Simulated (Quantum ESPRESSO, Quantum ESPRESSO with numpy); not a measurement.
# AlP: band edges, effective masses and transport, part 4 of 4

Wanted: the gap, valleys, effective masses and constant-relaxation-time transport of AlP.

Quantum ESPRESSO 7.5; DFT LDA, scalar-relativistic, plane waves, GBRV ultrasoft pseudopotentials.

So far, gap on the ground-state mesh (eV): step 2 (a first look on a coarse mesh) 1.43; step 3 (ground state) 1.43.

The database entry behind the starting cell differs from later determinations by our own check (0.1 to 0.3 % short, probably kX units), so it need not match the best structure at ambient conditions.

### Step 7. Boltzmann transport at constant relaxation time

The bands are interpolated by star functions and summed on a fine mesh. With rigid bands and one relaxation time τ, the Seebeck coefficient is free of τ and the conductivities scale with it.

This step: DFT LDA, scalar-relativistic, plane waves, GBRV ultrasoft pseudopotentials (Quantum ESPRESSO with numpy post-processing).

Numbers from this step:

| Property | Result |
| --- | --- |
| hole density-of-states mass at 300 K | 2.27 m_e, all valleys |
| electron density-of-states mass at 300 K | 0.771 m_e, all valleys; rough where light |
| gap used | 1.434 eV |

Rigid bands, constant relaxation time; rows that the mesh does not resolve are left out; x, y and z agree. Transport, by row, the first 40 of 48 rows:

```tsv
T (K)	doping (cm^-3, + holes)	mu - E_VBM (eV)	S x (uV/K)	sigma/tau x (1/(Ω m s))	kappa_e/tau x (W/(m K s))	S² sigma/tau x (W/(m K² s))	R_H, B along z (cm³/C)	Lorenz number (1e-8 V²/K²)	conductivity mass (m_e)	minority/majority carriers	mean S with tau ~ 1/DOS (uV/K)
300	-1.00e21	1.839	-28.5	6.46e19	4.70e14	5.25e10	-0.00461	2.42	0.436	1.10e-32	-11.7
300	-3.00e20	1.631	-53.1	2.21e19	1.55e14	6.22e10	-0.0181	2.33	0.383	1.10e-28	-27.8
300	-1.00e20	1.528	-98.5	8.00e18	5.17e13	7.76e10	-0.0564	2.15	0.352	1.80e-26	-63.6
300	-3.00e19	1.464	-176.2	2.51e18	1.47e13	7.79e10	-0.189	1.95	0.337	7.10e-25	-133.4
300	-1.00e19	1.426	-262.2	8.47e17	4.74e12	5.82e10	-0.567	1.87	0.333	9.50e-24	-216.3
300	-3.00e18	1.391	-362.8	2.55e17	1.40e12	3.36e10	-1.89	1.83	0.332	1.20e-22	-315.5
300	-1.00e18	1.362	-456.6	8.51e16	4.65e11	1.77e10	-5.68	1.82	0.331	1.10e-21	-408.8
300	-1.00e17	1.302	-654.6	8.51e15	4.64e10	3.65e9	-56.8	1.82	0.331	1.20e-19	-606.6
300	1.00e17	0.1746	801.2	5.35e15	2.60e10	3.43e9	55.2	1.62	0.527	1.20e-19	763.3
300	1.00e18	0.115	602.8	5.35e16	2.60e11	1.94e10	5.52	1.62	0.527	1.20e-21	565.1
300	3.00e18	0.0864	508.2	1.60e17	7.81e11	4.14e10	1.84	1.62	0.527	1.30e-22	470.7
300	1.00e19	0.0546	404.7	5.35e17	2.61e12	8.75e10	0.55	1.63	0.527	1.10e-23	368.1
300	3.00e19	0.0244	310.7	1.60e18	7.93e12	1.55e11	0.182	1.65	0.528	1.20e-24	276.4
300	1.00e20	-0.0132	209.6	5.30e18	2.75e13	2.33e11	0.0532	1.73	0.532	8.20e-26	180.3
300	3.00e20	-0.0601	125.1	1.53e19	9.00e13	2.40e11	0.0169	1.96	0.551	4.50e-27	98.6
300	1.00e21	-0.1525	63	4.66e19	3.19e14	1.85e11	0.00471	2.28	0.605	3.80e-29	41.4
600	-1.00e21	1.831	-56.9	6.42e19	9.15e14	2.08e11	-0.00456	2.37	0.439	1.00e-16	-24.9
600	-3.00e20	1.619	-102.2	2.16e19	2.84e14	2.26e11	-0.0178	2.19	0.391	2.10e-14	-59.9
600	-1.00e20	1.504	-169.3	7.67e18	9.24e13	2.20e11	-0.0554	2.01	0.368	5.90e-13	-120.8
600	-3.00e19	1.419	-261.3	2.37e18	2.70e13	1.62e11	-0.187	1.91	0.357	1.00e-11	-209.4
600	-1.00e19	1.355	-352.3	7.96e17	8.92e12	9.88e10	-0.561	1.87	0.354	1.10e-10	-299.3
600	-3.00e18	1.29	-454.8	2.40e17	2.67e12	4.95e10	-1.87	1.86	0.353	1.20e-9	-401.3
600	-1.00e18	1.233	-549.1	7.99e16	8.88e11	2.41e10	-5.62	1.85	0.353	1.10e-8	-495.5
600	-1.00e17	1.113	-747.3	7.99e15	8.88e10	4.46e9	-56.2	1.85	0.353	1.10e-6	-693.7
600	1.00e17	0.4049	881.6	4.98e15	5.14e10	3.87e9	50.8	1.72	0.566	1.10e-6	844
600	1.00e18	0.2858	683.2	4.98e16	5.14e11	2.33e10	5.08	1.72	0.566	1.10e-8	645.7
600	3.00e18	0.2289	588.6	1.49e17	1.54e12	5.18e10	1.69	1.72	0.566	1.20e-9	551.1
600	1.00e19	0.1661	485	4.98e17	5.15e12	1.17e11	0.507	1.72	0.566	1.10e-10	447.6
600	3.00e19	0.108	390.8	1.49e18	1.55e13	2.28e11	0.169	1.73	0.567	1.20e-11	353.6
600	1.00e20	0.0408	288.9	4.93e18	5.24e13	4.12e11	0.0501	1.77	0.571	9.80e-13	252.2
600	3.00e20	-0.0299	199.7	1.45e19	1.62e14	5.79e11	0.0163	1.86	0.583	8.30e-14	164.1
600	1.00e21	-0.1395	115.7	4.58e19	5.68e14	6.14e11	0.00466	2.06	0.615	3.00e-15	83.9
900	-1.00e21	1.818	-84.6	6.37e19	1.33e15	4.56e11	-0.00448	2.33	0.443	3.10e-11	-40.4
900	-3.00e20	1.595	-144.2	2.10e19	4.03e14	4.37e11	-0.0173	2.13	0.402	1.80e-9	-91.2
900	-1.00e20	1.464	-220.7	7.34e18	1.32e14	3.57e11	-0.0539	2	0.384	3.00e-8	-164.1
900	-3.00e19	1.352	-317.2	2.25e18	3.92e13	2.26e11	-0.182	1.94	0.376	4.20e-7	-258.9
900	-1.00e19	1.262	-409.7	7.54e17	1.30e13	1.26e11	-0.547	1.92	0.374	4.00e-6	-350.9
900	-3.00e18	1.167	-512.6	2.27e17	3.92e12	5.95e10	-1.83	1.92	0.373	4.60e-5	-453.6
900	-1.00e18	1.081	-606.6	7.56e16	1.37e12	2.78e10	-5.47	2.01	0.373	4.10e-4	-547.9
900	-1.00e17	0.9051	-755	8.05e15	8.08e11	4.59e9	-49.6	11.2	-	0.038	-733.5
```

Mean of the diagonal. The Seebeck coefficient by p-type doping:

```tsv
p-type doping (cm^-3)	300 K (μV/K)	600 K (μV/K)	900 K (μV/K)
1.0e17	801	882	814
1.0e18	603	683	733
3.0e18	508	589	640
1.0e19	405	485	536
3.0e19	311	391	442
1.0e20	210	289	340
3.0e20	125	200	248
1.0e21	63	116	157
```

Density of states against energy, zero at the valence-band maximum; read off at these points:

energy (eV), density of states (states/eV/cell) and a bar:
```
    -1.50       1.55 #############################
    -1.48       1.62 ##############################
    -1.40       1.58 #############################
    -1.30       1.60 ##############################
    -1.20       1.55 #############################
    -1.10       1.51 ############################
    -1.02       1.60 ##############################
    -1.00       1.49 ############################
    -0.90       1.54 ############################
    -0.80       1.53 ############################
    -0.70       1.13 #####################
    -0.60       0.89 #################
    -0.50       0.75 ##############
    -0.40       0.64 ############
    -0.30       0.53 ##########
    -0.20       0.44 ########
    -0.10       0.30 ######
     0.00       0.02 
     0.10       0.00 
     0.20       0.00 
     0.30       0.00 
     0.40       0.00 
     0.50       0.00 
     0.60       0.00 
     0.70       0.00 
     0.80       0.00 
     0.90       0.00 
     1.00       0.00 
     1.10       0.00 
     1.20       0.00 
     1.30       0.00 
     1.40       0.00 
     1.50       0.06 #
     1.60       0.10 ##
     1.70       0.12 ##
     1.80       0.15 ###
     1.90       0.21 ####
     2.00       0.26 #####
     2.10       0.29 #####
     2.20       0.31 ######
     2.30       0.38 #######
     2.40       0.50 #########
     2.50       0.52 ##########
     2.60       0.63 ############
     2.70       0.76 ##############
     2.80       0.82 ###############
     2.88       0.98 ##################
     2.90       0.88 ################
```

Settings: bands on 20×20×20 points, 1607 star functions (5 a point), sums on 120×120×120; no shift of the gap.

The thermal density-of-states mass of electrons, 0.77 mₑ, agrees with 0.75 mₑ from the curvature and the valley count.

### Step 8. Summary of results

| Quantity | Value |
| --- | --- |
| gap | 1.434 eV, indirect |
| valence-band maximum | Γ |
| conduction-band minimum | X |
| electron masses (mₑ) | 0.242, 0.242, 0.793 |
| electron valleys | 3 |
| hole masses along [100], from the top branch down (mₑ) | 0.533, 0.533, 0.193 |
| hole masses along [111], from the top branch down (mₑ) | 1.37, 1.37, 0.134 |
| Seebeck coefficient at 300 K, n-type 1e19 cm⁻³ (x, y, z) | -262, -262, -262 µV/K |
| Seebeck coefficient at 300 K, p-type 1e19 cm⁻³ (x, y, z) | 405, 405, 405 µV/K |

In words: AlP has an indirect gap of 1.43 eV at this level, from Γ to X, with conductivity masses of 0.32 mₑ (from the curvature) for electrons and 0.53 mₑ (thermal average) for holes. The conduction valley is strongly anisotropic: its heaviest mass is 3.3 times its lightest. The valence top is 3-fold degenerate, so holes have several branches whose masses depend on direction. At 1e20 cm⁻³ and 300 K the power factor over τ is larger for holes, by a factor of 3.0; equal relaxation times are assumed, which favours heavy bands. Between 1e17 and 1e18 cm⁻³ the Seebeck coefficient of holes falls by 198 µV/K, the (k/e) ln 10 = 198 µV/K a decade of a non-degenerate gas. Semilocal functionals usually give gaps that are too small, and light masses that are too light along with them. Without spin–orbit coupling the valence top is threefold; the coupling would split off one band and change the heavy-hole masses.

Wall times in the study that this comes from, which may hold more runs than are used here (Quantum ESPRESSO's pw.x, LDA, AlP, 2 atoms, cutoff 40 Ry), all on 4 MPI ranks of Intel Xeon Platinum 8488C (Sapphire Rapids), shared host:

| run | k-mesh | dense mesh | runs | wall time |
| --- | --- | --- | --- | --- |
| SCF | 6×6×6 | – | 1 | 2.2 s |
| SCF | 8×8×8 | – | 1 | 2.8 s |
| states at fixed density | 20×20×20 | 20×20×20 | 1 | 18 s |
| bands at fixed density | – | – | 2 | 4.6 to 7 s each |

Each time is that of one step. Some steps read the files of earlier runs, which need not all be listed here.

[Launcher and loader lines and one remark on files are left out of these logs.]

[Logs are printed without paths, hosts, clocks, repeated set-up lines and the standing remarks that a program may print on its own settings, such as how far it seeks lower states.]

[Hosts, paths, dates, database ids (printed as entryN), source tags and the programs' standing remarks are cut or masked in the printed files.]
